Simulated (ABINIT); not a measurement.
# Beyond one shot: LiCl (Fm-3m), part 3 of 3

Wanted: G0W0 and self-consistent gaps of LiCl (Fm-3m), with the cost of the cycles.

ABINIT 10.8.3; LDA and many-body steps on it, plane waves. Known limits of the many-body steps: not at the basis limit; coarse k mesh.

So far. Step 11 (QSGW, cycle 3): Against the cycle before, the gap moves by +0.137 eV.

The database entry behind the starting cell differs from later determinations by our own check (0.1 to 0.3 % short, probably kX units), so it need not match the best structure at ambient conditions.

**14. QSGW, cycle 4**

This step: QSGW on LDA, plane waves, norm-conserving pseudopotentials.

run.abi reads:

```
acell 3*1.0 Angstrom
rprim 
  0.000000000000 2.564770000000 2.564770000000
  2.564770000000 0.000000000000 2.564770000000
  2.564770000000 2.564770000000 0.000000000000
ntypat 2
znucl 3 17
natom 2
typat 1 2
xred 
  0.000000000000 0.000000000000 0.000000000000
  0.500000000000 0.500000000000 0.500000000000
pp_dirpath "pseudos"
pseudos "Li.upf, Cl.upf"
ecut 33
ngkpt 4 4 4
nshiftk 1
shiftk 0 0 0
kptopt 1
chksymbreak 0
istwfk *1
occopt 1
irdwfk 1
optdriver 4
nband 44
gwcalctyp 28
ecutsigx 33
symsigma 0
nkptgw 8
kptgw 
  0.0000000000 0.0000000000 0.0000000000
  0.2500000000 0.0000000000 0.0000000000
  0.5000000000 0.0000000000 0.0000000000
  0.2500000000 0.2500000000 0.0000000000
  0.5000000000 0.2500000000 0.0000000000
  -0.2500000000 0.2500000000 0.0000000000
  0.5000000000 0.5000000000 0.0000000000
  -0.2500000000 0.5000000000 0.2500000000
bdgw 
  1 27
  1 27
  1 27
  1 27
  1 27
  1 27
  1 27
  1 27
ecuteps 4
irdscr 1
ppmodel 1
irdqps 1
rhoqpmix 0.3
indata_prefix "in"
outdata_prefix "out"
tmpdata_prefix "tmp"
```

Started as:

```console
$ OMP_NUM_THREADS=1 mpirun -n 4 abinit run.abi > log
```

Numbers of over 12 decimals in the logs are rounded to 6 here.

Log:

```text
.Version 10.8.3 of ABINIT. v10.8.2 released Aug 2026.

 Symmetries : space group Fm -3 m (#225); Bravais cF (face-center cubic)
[... echo of the input left out ...]
== DATASET  1 ==================================================================
-   mpi_nproc: 4, omp_nthreads: 1 (-1 if OMP is not activated)

--- !DatasetInfo
iteration_state: {dtset: 1, }
dimensions: {natom: 2, nkpt: 8, mband: 44, nsppol: 1, nspinor: 1, nspden: 1, mpw: 2085, }
cutoff_energies: {ecut:  33.0, pawecutdg:  -1.0, }
[...]
.  kptgw no:  3; Maximum DeltaE = (  -2.130  -0.226) for band index: 27
[...]
.  kptgw no:  7; Maximum DeltaE = (   1.861  -0.402) for band index: 25
.  kptgw no:  8; Maximum DeltaE = (  -0.851  -0.424) for band index: 26

== END DATASET(S) ==============================================================
================================================================================

 -outvars: echo values of variables after computation  --------
           etotal      0.0000000000E+00
            nband          44
             nkpt           8
          spgroup         225
 [... the other variables as echoed above ...]

 Calculation completed.
```

Run time: 61 s. Hardware: 4 MPI ranks of Intel Xeon Platinum 8488C (Sapphire Rapids), shared host; peak memory 1.1 GiB.

This step gave:

* quasiparticle gap on the mesh: 10.24 eV
* gap of the density functional on the mesh: 5.989 eV
* k of the valence top: 0, 0, 0
* k of the conduction bottom: 0, 0, 0
* least direct quasiparticle gap on the computed points: 10.24 eV

Against the cycle before, the gap moves by +0.044 eV.

**15. Screening, 4×4×4 mesh, 44 bands, screening to 108.8 eV**

This step: RPA screening on LDA, plane waves, norm-conserving pseudopotentials.

run.abi reads:

```
acell 3*1.0 Angstrom
rprim 
  0.000000000000 2.564770000000 2.564770000000
  2.564770000000 0.000000000000 2.564770000000
  2.564770000000 2.564770000000 0.000000000000
ntypat 2
znucl 3 17
natom 2
typat 1 2
xred 
  0.000000000000 0.000000000000 0.000000000000
  0.500000000000 0.500000000000 0.500000000000
pp_dirpath "pseudos"
pseudos "Li.upf, Cl.upf"
ecut 33
ngkpt 4 4 4
nshiftk 1
shiftk 0 0 0
kptopt 1
chksymbreak 0
istwfk *1
occopt 1
irdwfk 1
optdriver 3
nband 44
ecuteps 4
inclvkb 2
awtr 1
symchi 1
gwcalctyp 28
mbpt_sciss 4.387 eV
nqptdm 1
qptdm 
  0 0 0
indata_prefix "in"
outdata_prefix "out"
tmpdata_prefix "tmp"
```

Log:

```text
.Version 10.8.3 of ABINIT. v10.8.2 released Aug 2026.

 Symmetries : space group Fm -3 m (#225); Bravais cF (face-center cubic)
[... echo of the input left out ...]
== DATASET  1 ==================================================================
-   mpi_nproc: 4, omp_nthreads: 1 (-1 if OMP is not activated)

--- !DatasetInfo
iteration_state: {dtset: 1, }
dimensions: {natom: 2, nkpt: 8, mband: 44, nsppol: 1, nspinor: 1, nspden: 1, mpw: 2085, }
cutoff_energies: {ecut:  33.0, pawecutdg:  -1.0, }
[...]
[... chi0 elements left out ...]
 For q-point:  0.000010 0.000020 0.000030
  dielectric constant =   2.4195
  dielectric constant without local fields =   2.7218

  Average fulfillment of the sum rule on Im[epsilon] for q-point    1 :     71.52  [%]
[... wings left out ...]
== END DATASET(S) ==============================================================
================================================================================

 -outvars: echo values of variables after computation  --------
           etotal      0.0000000000E+00
            nband          44
             nkpt           8
          spgroup         225
 [... the other variables as echoed above ...]

 Calculation completed.
```

Run time: 2 s. Hardware: 4 MPI ranks; peak memory 0.11 GiB.

Numbers from this step:

| Property | Result |
| --- | --- |
| ε∞ with local fields, on this mesh, along the program's q direction | 2.420 |
| the same without local fields | 2.722 |
| plasma frequency | 20.21 eV |
| plane waves in the screening matrix | 89 |

This screening uses the functional's bands under a rigid shift, the mean opening of the cycle before.

**16. Screening, 4×4×4 mesh, 44 bands, screening to 108.8 eV**

This step: RPA screening on LDA from quasiparticle energies and orbitals, plane waves, norm-conserving pseudopotentials.

run.abi: that of step 15 with these lines changed.

```diff
@@ -29,7 +29,13 @@
 symchi 1
+irdqps 1
 gwcalctyp 28
-mbpt_sciss 4.387 eV
-nqptdm 1
+nqptdm 7
 qptdm 
-  0 0 0
+  0.2500000000 0.0000000000 0.0000000000
+  0.5000000000 0.0000000000 0.0000000000
+  0.2500000000 0.2500000000 0.0000000000
+  0.5000000000 0.2500000000 0.0000000000
+  -0.2500000000 0.2500000000 0.0000000000
+  0.5000000000 0.5000000000 0.0000000000
+  -0.2500000000 0.5000000000 0.2500000000
 indata_prefix "in"
```

mrgscr.stdin reads:

```
2
merged
q0_SCR
out_SCR
1
```

Started as:

```console
$ OMP_NUM_THREADS=1 mpirun -n 4 abinit run.abi > log; mrgscr < mrgscr.stdin
```

Log:

```text
.Version 10.8.3 of ABINIT. v10.8.2 released Aug 2026.

 Symmetries : space group Fm -3 m (#225); Bravais cF (face-center cubic)
[... echo of the input left out ...]
== DATASET  1 ==================================================================
-   mpi_nproc: 4, omp_nthreads: 1 (-1 if OMP is not activated)

--- !DatasetInfo
iteration_state: {dtset: 1, }
dimensions: {natom: 2, nkpt: 8, mband: 44, nsppol: 1, nspinor: 1, nspden: 1, mpw: 2085, }
cutoff_energies: {ecut:  33.0, pawecutdg:  -1.0, }
[...]
q-point number  1        q = ( 0.250000, 0.000000, 0.000000) [r.l.u.]
--------------------------------------------------------------------------------
[... chi0 elements left out ...]
  Average fulfillment of the sum rule on Im[epsilon] for q-point    2 :     96.97  [%]

--------------------------------------------------------------------------------
  q-point number  2        q = ( 0.500000, 0.000000, 0.000000) [r.l.u.]
--------------------------------------------------------------------------------
[... chi0 elements left out ...]
  Average fulfillment of the sum rule on Im[epsilon] for q-point    3 :     87.04  [%]

 [... 5 further q-points ...]
```

It took 3.9 s on 4 MPI ranks; peak memory 0.41 GiB.

Numbers from this step:

- plasma frequency: 20.21 eV
- plane waves in the screening matrix: 89

This screening reads the quasiparticle levels of the cycle before.

**17. QSGW, cycle 5**

This step: QSGW on LDA, plane waves, norm-conserving pseudopotentials.

run.abi: that of step 16 with these lines changed.

```diff
@@ -23,12 +23,10 @@
 irdwfk 1
-optdriver 3
+optdriver 4
 nband 44
-ecuteps 4
-inclvkb 2
-awtr 1
-symchi 1
-irdqps 1
 gwcalctyp 28
-nqptdm 7
-qptdm 
+ecutsigx 33
+symsigma 0
+nkptgw 8
+kptgw 
+  0.0000000000 0.0000000000 0.0000000000
   0.2500000000 0.0000000000 0.0000000000
@@ -40,2 +38,16 @@
   -0.2500000000 0.5000000000 0.2500000000
+bdgw 
+  1 27
+  1 27
+  1 27
+  1 27
+  1 27
+  1 27
+  1 27
+  1 27
+ecuteps 4
+irdscr 1
+ppmodel 1
+irdqps 1
+rhoqpmix 0.3
 indata_prefix "in"
```

Started as:

```console
$ OMP_NUM_THREADS=1 mpirun -n 4 abinit run.abi > log
```

Log:

```text
.Version 10.8.3 of ABINIT. v10.8.2 released Aug 2026.

 Symmetries : space group Fm -3 m (#225); Bravais cF (face-center cubic)
[... echo of the input left out ...]
== DATASET  1 ==================================================================
-   mpi_nproc: 4, omp_nthreads: 1 (-1 if OMP is not activated)

--- !DatasetInfo
iteration_state: {dtset: 1, }
dimensions: {natom: 2, nkpt: 8, mband: 44, nsppol: 1, nspinor: 1, nspden: 1, mpw: 2085, }
cutoff_energies: {ecut:  33.0, pawecutdg:  -1.0, }
[...]
.  kptgw no:  3; Maximum DeltaE = (   1.851  -1.968) for band index: 27
[...]
.  kptgw no:  7; Maximum DeltaE = (  -0.679  -1.764) for band index: 26
.  kptgw no:  8; Maximum DeltaE = (   0.796  -0.011) for band index: 22

== END DATASET(S) ==============================================================
================================================================================

 -outvars: echo values of variables after computation  --------
           etotal      0.0000000000E+00
            nband          44
             nkpt           8
          spgroup         225
 [... the other variables as echoed above ...]

 Calculation completed.
```

Run time: 58 s. Hardware: 4 MPI ranks; peak memory 1.1 GiB; 3.9 min of CPU time.

This step gave:

- quasiparticle gap on the mesh: 10.17 eV
- gap of the density functional on the mesh: 5.989 eV
- k of the valence top: 0, 0, 0
- k of the conduction bottom: 0, 0, 0
- least direct quasiparticle gap on the computed points: 10.17 eV

Against the cycle before, the gap moves by −0.062 eV.

**18. Screening, 4×4×4 mesh, 44 bands, screening to 108.8 eV**

This step: RPA screening on LDA, plane waves, norm-conserving pseudopotentials.

run.abi reads:

```
acell 3*1.0 Angstrom
rprim 
  0.000000000000 2.564770000000 2.564770000000
  2.564770000000 0.000000000000 2.564770000000
  2.564770000000 2.564770000000 0.000000000000
ntypat 2
znucl 3 17
natom 2
typat 1 2
xred 
  0.000000000000 0.000000000000 0.000000000000
  0.500000000000 0.500000000000 0.500000000000
pp_dirpath "pseudos"
pseudos "Li.upf, Cl.upf"
ecut 33
ngkpt 4 4 4
nshiftk 1
shiftk 0 0 0
kptopt 1
chksymbreak 0
istwfk *1
occopt 1
irdwfk 1
optdriver 3
nband 44
ecuteps 4
inclvkb 2
awtr 1
symchi 1
gwcalctyp 28
mbpt_sciss 4.421 eV
nqptdm 1
qptdm 
  0 0 0
indata_prefix "in"
outdata_prefix "out"
tmpdata_prefix "tmp"
```

Log:

```text
.Version 10.8.3 of ABINIT. v10.8.2 released Aug 2026.

 Symmetries : space group Fm -3 m (#225); Bravais cF (face-center cubic)
[... echo of the input left out ...]
== DATASET  1 ==================================================================
-   mpi_nproc: 4, omp_nthreads: 1 (-1 if OMP is not activated)

--- !DatasetInfo
iteration_state: {dtset: 1, }
dimensions: {natom: 2, nkpt: 8, mband: 44, nsppol: 1, nspinor: 1, nspden: 1, mpw: 2085, }
cutoff_energies: {ecut:  33.0, pawecutdg:  -1.0, }
[...]
[... chi0 elements left out ...]
 For q-point:  0.000010 0.000020 0.000030
  dielectric constant =   2.4164
  dielectric constant without local fields =   2.7177

  Average fulfillment of the sum rule on Im[epsilon] for q-point    1 :     71.59  [%]
[... wings left out ...]
== END DATASET(S) ==============================================================
================================================================================

 -outvars: echo values of variables after computation  --------
           etotal      0.0000000000E+00
            nband          44
             nkpt           8
          spgroup         225
 [... the other variables as echoed above ...]

 Calculation completed.
```

The job ended after 2.1 s (4 MPI ranks; peak memory 0.11 GiB).

Numbers from this step:

- ε∞ with local fields, on this mesh, along the program's q direction: 2.416
- the same without local fields: 2.718
- plasma frequency: 20.21 eV
- plane waves in the screening matrix: 89

This screening uses the functional's bands under a rigid shift, the mean opening of the cycle before.

**19. Screening, 4×4×4 mesh, 44 bands, screening to 108.8 eV**

This step: RPA screening on LDA from quasiparticle energies and orbitals, plane waves, norm-conserving pseudopotentials.

run.abi: that of step 18 with these lines changed.

```diff
@@ -29,7 +29,13 @@
 symchi 1
+irdqps 1
 gwcalctyp 28
-mbpt_sciss 4.421 eV
-nqptdm 1
+nqptdm 7
 qptdm 
-  0 0 0
+  0.2500000000 0.0000000000 0.0000000000
+  0.5000000000 0.0000000000 0.0000000000
+  0.2500000000 0.2500000000 0.0000000000
+  0.5000000000 0.2500000000 0.0000000000
+  -0.2500000000 0.2500000000 0.0000000000
+  0.5000000000 0.5000000000 0.0000000000
+  -0.2500000000 0.5000000000 0.2500000000
 indata_prefix "in"
```

mrgscr.stdin is that of step 16.

Started as:

```console
$ OMP_NUM_THREADS=1 mpirun -n 4 abinit run.abi > log; mrgscr < mrgscr.stdin
```

Log:

```text
.Version 10.8.3 of ABINIT. v10.8.2 released Aug 2026.

 Symmetries : space group Fm -3 m (#225); Bravais cF (face-center cubic)
[... echo of the input left out ...]
== DATASET  1 ==================================================================
-   mpi_nproc: 4, omp_nthreads: 1 (-1 if OMP is not activated)

--- !DatasetInfo
iteration_state: {dtset: 1, }
dimensions: {natom: 2, nkpt: 8, mband: 44, nsppol: 1, nspinor: 1, nspden: 1, mpw: 2085, }
cutoff_energies: {ecut:  33.0, pawecutdg:  -1.0, }
[...]
q-point number  1        q = ( 0.250000, 0.000000, 0.000000) [r.l.u.]
--------------------------------------------------------------------------------
[... chi0 elements left out ...]
  Average fulfillment of the sum rule on Im[epsilon] for q-point    2 :     97.02  [%]

--------------------------------------------------------------------------------
  q-point number  2        q = ( 0.500000, 0.000000, 0.000000) [r.l.u.]
--------------------------------------------------------------------------------
[... chi0 elements left out ...]
  Average fulfillment of the sum rule on Im[epsilon] for q-point    3 :     87.11  [%]

 [... 5 further q-points ...]
```

Wall time 3.7 s (4 MPI ranks); peak memory 0.41 GiB; 14 s of CPU time.

This step gave:

- plasma frequency: 20.21 eV
- plane waves in the screening matrix: 89

This screening reads the quasiparticle levels of the cycle before.

**20. QSGW, cycle 6**

This step: QSGW on LDA, plane waves, norm-conserving pseudopotentials.

run.abi: that of step 19 with these lines changed.

```diff
@@ -23,12 +23,10 @@
 irdwfk 1
-optdriver 3
+optdriver 4
 nband 44
-ecuteps 4
-inclvkb 2
-awtr 1
-symchi 1
-irdqps 1
 gwcalctyp 28
-nqptdm 7
-qptdm 
+ecutsigx 33
+symsigma 0
+nkptgw 8
+kptgw 
+  0.0000000000 0.0000000000 0.0000000000
   0.2500000000 0.0000000000 0.0000000000
@@ -40,2 +38,16 @@
   -0.2500000000 0.5000000000 0.2500000000
+bdgw 
+  1 27
+  1 27
+  1 27
+  1 27
+  1 27
+  1 27
+  1 27
+  1 27
+ecuteps 4
+irdscr 1
+ppmodel 1
+irdqps 1
+rhoqpmix 0.3
 indata_prefix "in"
```

Started as:

```console
$ OMP_NUM_THREADS=1 mpirun -n 4 abinit run.abi > log
```

Log:

```text
.Version 10.8.3 of ABINIT. v10.8.2 released Aug 2026.

 Symmetries : space group Fm -3 m (#225); Bravais cF (face-center cubic)
[... echo of the input left out ...]
== DATASET  1 ==================================================================
-   mpi_nproc: 4, omp_nthreads: 1 (-1 if OMP is not activated)

--- !DatasetInfo
iteration_state: {dtset: 1, }
dimensions: {natom: 2, nkpt: 8, mband: 44, nsppol: 1, nspinor: 1, nspden: 1, mpw: 2085, }
cutoff_energies: {ecut:  33.0, pawecutdg:  -1.0, }
[...]
.  kptgw no:  3; Maximum DeltaE = (  -0.705  -2.500) for band index: 27
[...]
.  kptgw no:  7; Maximum DeltaE = (   0.677  -0.206) for band index: 25
.  kptgw no:  8; Maximum DeltaE = (  -0.858  -0.091) for band index: 23

== END DATASET(S) ==============================================================
================================================================================

 -outvars: echo values of variables after computation  --------
           etotal      0.0000000000E+00
            nband          44
             nkpt           8
          spgroup         225
 [... the other variables as echoed above ...]

 Calculation completed.
```

The job ended after 58 s (4 MPI ranks; peak memory 1.1 GiB; 3.9 min of CPU time).

This step gave:

```yaml
quasiparticle_gap_on_the_mesh: 10.17 eV
gap_of_the_density_functional_on_the_mesh: 5.989 eV
k_of_the_valence_top: 0, 0, 0
k_of_the_conduction_bottom: 0, 0, 0
least_direct_quasiparticle_gap_on_the_computed_points: 10.17 eV
```

Against the cycle before, the gap moves by −0.009 eV.

**21. Side by side**

Times are wall times on 4 MPI ranks of Intel Xeon Platinum 8488C (Sapphire Rapids), shared host, good to a factor of about two. A run's time includes the screening step that it read.

| run | mesh | bands | screening cutoff (eV) | DFT gap (eV) | gap on the mesh (eV) | direct (eV) | ε∞ used | time |
| --- | --- | --- | --- | --- | --- | --- | --- | --- |
| G0W0 | 4×4×4 | 44 | 108.8 | 5.989 | 8.815 | 8.815 | 3.00 | 6.2 s |
| QSGW, cycle 1 | 4×4×4 | 44 | 108.8 | 5.989 | 9.300 | 9.300 | 3.00 | 62 s |
| QSGW, cycle 2 | 4×4×4 | 44 | 108.8 | 5.989 | 10.055 | 10.055 | 2.50 | 64 s |
| QSGW, cycle 3 | 4×4×4 | 44 | 108.8 | 5.989 | 10.192 | 10.192 | 2.44 | 65 s |
| QSGW, cycle 4 | 4×4×4 | 44 | 108.8 | 5.989 | 10.236 | 10.236 | 2.41 | 67 s |
| QSGW, cycle 5 | 4×4×4 | 44 | 108.8 | 5.989 | 10.174 | 10.174 | 2.42 | 64 s |
| QSGW, cycle 6 | 4×4×4 | 44 | 108.8 | 5.989 | 10.165 | 10.165 | 2.42 | 64 s |

**22. Outcome**

* G0W0: 8.815 eV
* QSGW, cycle 1: 9.300 eV
* QSGW, cycle 2: 10.055 eV
* QSGW, cycle 3: 10.192 eV
* QSGW, cycle 4: 10.236 eV
* QSGW, cycle 5: 10.174 eV
* QSGW, cycle 6: 10.165 eV
* known limits: not at the basis limit; coarse k mesh

What this shows: Only the bands that the input lists are updated; the others, empty or deep, keep the functional's energies or take a rigid shift. QSGW ends at 10.17 eV, +1.35 eV from G0W0, after 6 cycles that took 6.4 min beside the first screening; the last moved the gap by 0.009 eV. Bands and cutoff are finite, so the gap is not at the basis limit. The miss can reach some tenths of an eV and take either sign; the mesh is an error of its own. The 4×4×4 mesh is coarse for this cell, which bears on the long-range parts of exchange and screening. In the updated screening the q = 0 part is built from Kohn-Sham bands under a rigid shift, the other q from the quasiparticle levels.

[Paths, hosts, dates, memory and timing lines, banners, echoed tables and standing remarks are left out of the program output.]

[Logs are printed without paths, hosts, clocks, repeated set-up lines and the standing remarks that a program may print on its own settings, such as how far it seeks lower states.]

[Runs of the session that timed out or met a known fault of the program may be left out.]

[Hosts, paths, dates, database ids (printed as entryN), source tags and the programs' standing remarks are cut or masked in the printed files.]

[G0W0 gaps are taken among the corrected bands and points alone; a level outside them can change the order at an edge.]

[Where the unnamed code stands beside ABINIT at settings called matched, ABINIT's density can come from a denser mesh and the files from another edition; pairs whose starting gaps differed by over 0.03 eV were left out, so agreement reads better than it is.]
